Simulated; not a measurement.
# HfSeS (model structure): what the settings do to the optical spectrum, part 2 of 2

Aim: to see which settings the spectrum of HfSeS (model structure) depends on, and what each costs. The cell was made here by substitution or stacking, whether or not such a phase is known.

DFT, PBE, plane-wave PAW, default files, scalar-relativistic, independent-particle optical response without local fields.

So far. Step 4 (Functional PBEsol): The static polarisability goes from 5.69 to 6.00 Å, the least direct gap goes from 1.63 to 1.56 eV, the onset goes from 1.63 to 1.56 eV and the strongest peak goes from 2.13 to 2.07 eV, at about the same cost.

## 7. Uniaxial strain, x -4.0 %

How does the response follow a deformation of the cell?

This step: DFT, PBE, plane-wave PAW, default files, scalar-relativistic, independent-particle optical response without local fields.

The input, input.yaml:

```yaml
crystal:
  lattice:
    - [3.5627805923, 2.9e-09, 0.0]
    - [-5.3441708908, 3.2140192676, 0.0]
    - [0.0, 0.0, 29.7945759563]
  atoms:
    - { symbol: Hf, position: [0.0, 0.0, 0.3148443098] }
    - { symbol: Se, position: [0.0, 0.6666666667, 0.3694720829] }
    - { symbol: S, position: [0.0, 0.3333333333, 0.2681703867] }
  periodic: [true, true, false]
kpoints:
  mp_grid: { grid: [14, 14, 1] }
scf:
  occupations: { method: fixed }
hamiltonian:
  xc: pbe
  pseudopotentials: { kind: paw }
output:
  optics:
    e_range: [0, 20]
    de: 0.05
    sigma: 0.1
    nscf_kmesh: { grid: [26, 26, 1] }
    bands: { spectra_wanted_up_to: 20 }
```

On the command line:

```bash
dft run input.yaml --threads 4 --pin off --max-ram 8192MiB --backend cpu --events-out ev --progress --plain --runs-dir out
```

Numbers of over 12 decimals in the logs are rounded to 6 here.

Output:

```text
[...]
Crystal: 3 atoms, lattice volume = 341.173 Å³
Basis set: ecut = 420 eV, 6605 PW (Γ)
Bands: 29, of which v1, the nominal top of the filled ones, is band 24 counted from 1 (23 counted from 0)
[...]
k-points: 57 of 196 (time reversal used)
[...]
SCF 1 converged in 13 iterations: F = -22096.806838 eV  dr2 = 8.17e-13
[...]
SCF converged after 13 iterations
Free energy (F): -22096.806838 eV
[...]
Fermi energy:    -5.494134 eV
[...]
(head of the table of spectra)
# eps_inf(xx yy zz) = 3.800542 3.483402 2.270232
# eps_inf_bands = all
# eps_inf_summed_bands(xx yy zz) = 3.792542 3.475402 2.262280
# eps_inf_completed(xx yy zz) = 3.800542 3.483402 2.270232
# k_sum = mesh_cells
# eps2_relative_error = 0.0087
# eps_inf_relative_error = 0.0040
# f_sum_n_eff(xx yy zz) = 23.389387 23.391090 23.399666 of n_electrons = 48.000000
# f_sum_n_eff_momentum_only(xx yy zz) = 22.971214 22.991878 22.999875
# n_bands = 121
# n_bands_set_by = photon_energy
# valid_up_to_ev = 26.940729
# evaluated_top_ev = 94.000000
# all_electron_strengths = true
# band_completion = completed
# lanczos_steps = 4
# wanted_up_to_ev = 20.000000
# change_inside_cells = 0.0001 (estimated)
```

Elapsed: 6.2 min, on 4 threads of AMD EPYC 7R13 (Zen 3), shared host; peak memory 5.8 GiB; 23 min of CPU time.

Read-outs, printed or worked out from the files:

* static polarisability along x: 6.640 Å
* onset (0.5 % absorbance, or the direct gap if higher): 1.274 eV
* strongest absorbance peak: 6.713 eV
* peak absorbance: 17.95 %
* least direct gap on the mesh: 1.274 eV
* bands summed: 121
* spectra valid up to: 26.94 eV
* program's estimate of the k-sum error in Im epsilon: 0.87 %
* electrons in the f-sum: 23.39

The atoms keep their fractional positions in the strained cell; they aren't relaxed.

The static polarisability goes from 5.69 to 6.64 Å, the least direct gap goes from 1.63 to 1.27 eV, the onset goes from 1.63 to 1.27 eV and the strongest peak, at 2.13 eV before, now lies at 6.71 eV, at 2.2 times the base run's time.

## 8. Settings drawn wide

A run with unusual but legal settings.

The input, input.yaml:

```yaml
crystal:
  lattice:
    - [3.7112297836, 2.9e-09, 0.0]
    - [-5.5668446779, 3.2140192676, 0.0]
    - [0.0, 0.0, 29.7945759563]
  atoms:
    - { symbol: Hf, position: [0.0, 0.0, 0.3148443098] }
    - { symbol: Se, position: [0.0, 0.6666666667, 0.3694720829] }
    - { symbol: S, position: [0.0, 0.3333333333, 0.2681703867] }
  periodic: [true, true, false]
kpoints:
  mp_grid: { grid: [21, 21, 1] }
scf:
  occupations: { method: fixed }
hamiltonian:
  xc: pbe
  pseudopotentials: { kind: nc }
output:
  optics:
    e_range: [0, 20]
    de: 0.05
    sigma: 0.1
    nscf_kmesh: { grid: [27, 27, 1] }
    bands: { spectra_wanted_up_to: 20 }
```

Output:

```text
Engine: dft, x86_64-unknown-linux-gnu
Pseudopotentials: kind: nc
Pseudopotential: Hf, nc, valence charge 12, recommended cutoff 789.130201 eV (normal), Hf.nc.paw (PseudoDojo's, or run here from an input of PseudoDojo's: the run reads no file of this project's for it)
Pseudopotential: Se, nc, valence charge 16, recommended cutoff 1170.089609 eV (normal), Se.nc.paw
Pseudopotential: S, nc, valence charge 6, recommended cutoff 770 eV (normal), S.nc.paw (PseudoDojo's, or run here from an input of PseudoDojo's: the run reads no file of this project's for it)
Functional definition: PBE
  parameter kappa = 0.804
  parameter beta = 0.066725
  exchange = pbe_x(kappa = kappa, mu = beta*pi^2/3)
  correlation = pbe_c(beta = beta)
Crystal: 3 atoms, lattice volume = 355.389 Å³
Basis set: ecut = 1170.089609 eV, 32369 PW (Γ)
Bands: 21, of which v1, the nominal top of the filled ones, is band 17 counted from 1 (16 counted from 0)
Symmetry: 6 space group operations
Space group: P3m1 (ITA 156), of the structure as read, at distance tolerance 7.1e-5 Å
k-points: 48 of 441 (time reversal used)
Non-local potential: Hf, projectors of the file, l = 0: 2, l = 1: 2, l = 2: 2, l = 3: 2
Non-local potential: Se, projectors of the file, l = 0: 2, l = 1: 2, l = 2: 2
Non-local potential: S, projectors of the file, l = 0: 2, l = 1: 2, l = 2: 2
Initial density: superposition of atomic densities (neutral atoms: chi_scale 0, normalization atom)
Initial wavefunctions: pseudopotential atomic-orbital guess
Functional: x = pbe(κ = 0.804, μ = 0.219515), c = pbe(β = 0.066725)
SCF iter   1: F=—  HF=-5138.630977 eV  |F-HF|=—  |Δ(HF+E_count)|=         —  Δρ=2.11e-2  dr2=2.59e0  ethr=3.10e-3  ⟨swp⟩=8.1  Hψ=6248  notcnv=0  defer=80
preconditioner: auto → none  [insulator: Δε(μ)=1.654 eV  Ē_g=8.888 eV  n_scr=16 (ndim 8)  ℏωp=7.9 eV  f_vac=0.765  ε∞_Penn≈1.8]
SCF iter   2: F=—  HF=-5138.081937 eV  |F-HF|=—  |Δ(HF+E_count)|=   5.49e-1  Δρ=1.10e-2  dr2=1.08e0  ethr=3.10e-3  ⟨swp⟩=5.5  Hψ=2914  notcnv=0  defer=91
SCF iter   3: F=—  HF=-5137.982008 eV  |F-HF|=—  |Δ(HF+E_count)|=   9.99e-2  Δρ=6.55e-3  dr2=6.31e-1  ethr=3.10e-3  ⟨swp⟩=4.1  Hψ=2028  notcnv=0  defer=90
SCF iter   4: F=—  HF=-5137.924748 eV  |F-HF|=—  |Δ(HF+E_count)|=   5.73e-2  Δρ=4.19e-3  dr2=2.03e-1  ethr=1.86e-3  ⟨swp⟩=4.0  Hψ=1893  notcnv=0  defer=91
SCF iter   5: F=—  HF=-5137.896195 eV  |F-HF|=—  |Δ(HF+E_count)|=   2.86e-2  Δρ=2.49e-3  dr2=1.72e-2  ethr=5.98e-4  ⟨swp⟩=4.0  Hψ=1681  notcnv=0  defer=96
SCF iter   6: F=—  HF=-5137.896812 eV  |F-HF|=—  |Δ(HF+E_count)|=   6.17e-4  Δρ=6.94e-4  dr2=1.17e-3  ethr=5.06e-5  ⟨swp⟩=4.9  Hψ=2297  notcnv=0  defer=96
SCF iter   7: F=—  HF=-5137.897060 eV  |F-HF|=—  |Δ(HF+E_count)|=   2.47e-4  Δρ=3.02e-4  dr2=2.19e-4  ethr=3.45e-6  ⟨swp⟩=3.0  Hψ=2030  notcnv=0  defer=96
SCF iter   8: F=—  HF=-5137.897088 eV  |F-HF|=—  |Δ(HF+E_count)|=   2.81e-5  Δρ=1.61e-4  dr2=8.69e-5  ethr=6.45e-7  ⟨swp⟩=3.2  Hψ=2236  notcnv=0  defer=96
SCF iter   9: F=—  HF=-5137.897141 eV  |F-HF|=—  |Δ(HF+E_count)|=   5.29e-5  Δρ=7.67e-5  dr2=1.91e-5  ethr=2.56e-7  ⟨swp⟩=3.0  Hψ=2278  notcnv=0  defer=95
SCF iter  10: F=—  HF=-5137.897135 eV  |F-HF|=—  |Δ(HF+E_count)|=   5.44e-6  Δρ=8.56e-6  dr2=4.94e-7  ethr=5.61e-8  ⟨swp⟩=2.9  Hψ=2221  notcnv=0  defer=95
SCF iter  11: F=-5137.897135 eV  HF=-5137.897135 eV  |F-HF|=7.58e-9  |Δ(HF+E_count)|=   1.11e-7  Δρ=1.46e-6  dr2=9.74e-9  ethr=2.94e-10  ⟨swp⟩=16.3  Hψ=7594  notcnv=0
SCF 1 converged in 11 iterations: F = -5137.897135 eV  dr2 = 9.74e-9
NSCF: frozen V_eff on 75 k-points
```

Elapsed: 7.7 min, on 4 threads; peak memory 6.8 GiB.

The run was cut off at the time limit after its SCF cycle had converged; no result of it is taken.

## 9. Cost and result

Missteps, static runs and runs along another axis are left out of this table.

Times are for 4 threads of AMD EPYC 7R13 (Zen 3), shared host. The series side by side:

| no. | run | strongest absorbance peak (eV) | static polarisability along x (Å) | onset (0.5 % absorbance, or the direct gap if higher) (eV) | time | memory (GiB) |
| --- | --- | --- | --- | --- | --- | --- |
| 1 | spectrum | 2.132 | 5.692 | 1.626 | 2.8 min | 3.0 |
| 2 | functional PBEsol | 2.074 | 6.002 | 1.561 | 2.8 min | 3.0 |
| 3 | uniaxial strain, x -4.0 % | 6.713 | 6.640 | 1.274 | 6.2 min | 5.8 |

## 10. Results

```yaml
static_polarisability_along_x: 5.69 Å
onset_0p5_absorbance_or_the_direct_gap_if_higher: 1.63 eV
strongest_absorbance_peak: 2.13 eV
peak_absorbance: 21.5 %
```

The static polarisability, missteps apart, moves most in “uniaxial strain, x -4.0 %” (+17 %) and “functional PBEsol” (+5 %). Lines 0.1 eV wide carry a tail of absorption under the direct gap, past the threshold already at 1.55 eV. Excitons and phonon-assisted transitions are missing, and so are local fields; PBE gaps are as a rule too small, which pulls the onset down and the polarisability up. In the base run ε includes the program's bounded estimate of what the bands above those summed add. Spin-orbit coupling is left out although heavy atoms are present. In the base run the cell is 29.8 Å high, and the in-plane polarisability is (ε − 1) times that height over 4π; a run in another cell uses its own height. Besides steps told in other documents, this task had 2 steps that ran out of time; those not told in a step above aren't shown.

[Logs are printed without paths, hosts, clocks, repeated set-up lines and the standing remarks that a program may print on its own settings, such as how far it seeks lower states.]

[Hosts, paths, dates, database ids (printed as entryN), source tags and the programs' standing remarks are cut or masked in the printed files.]
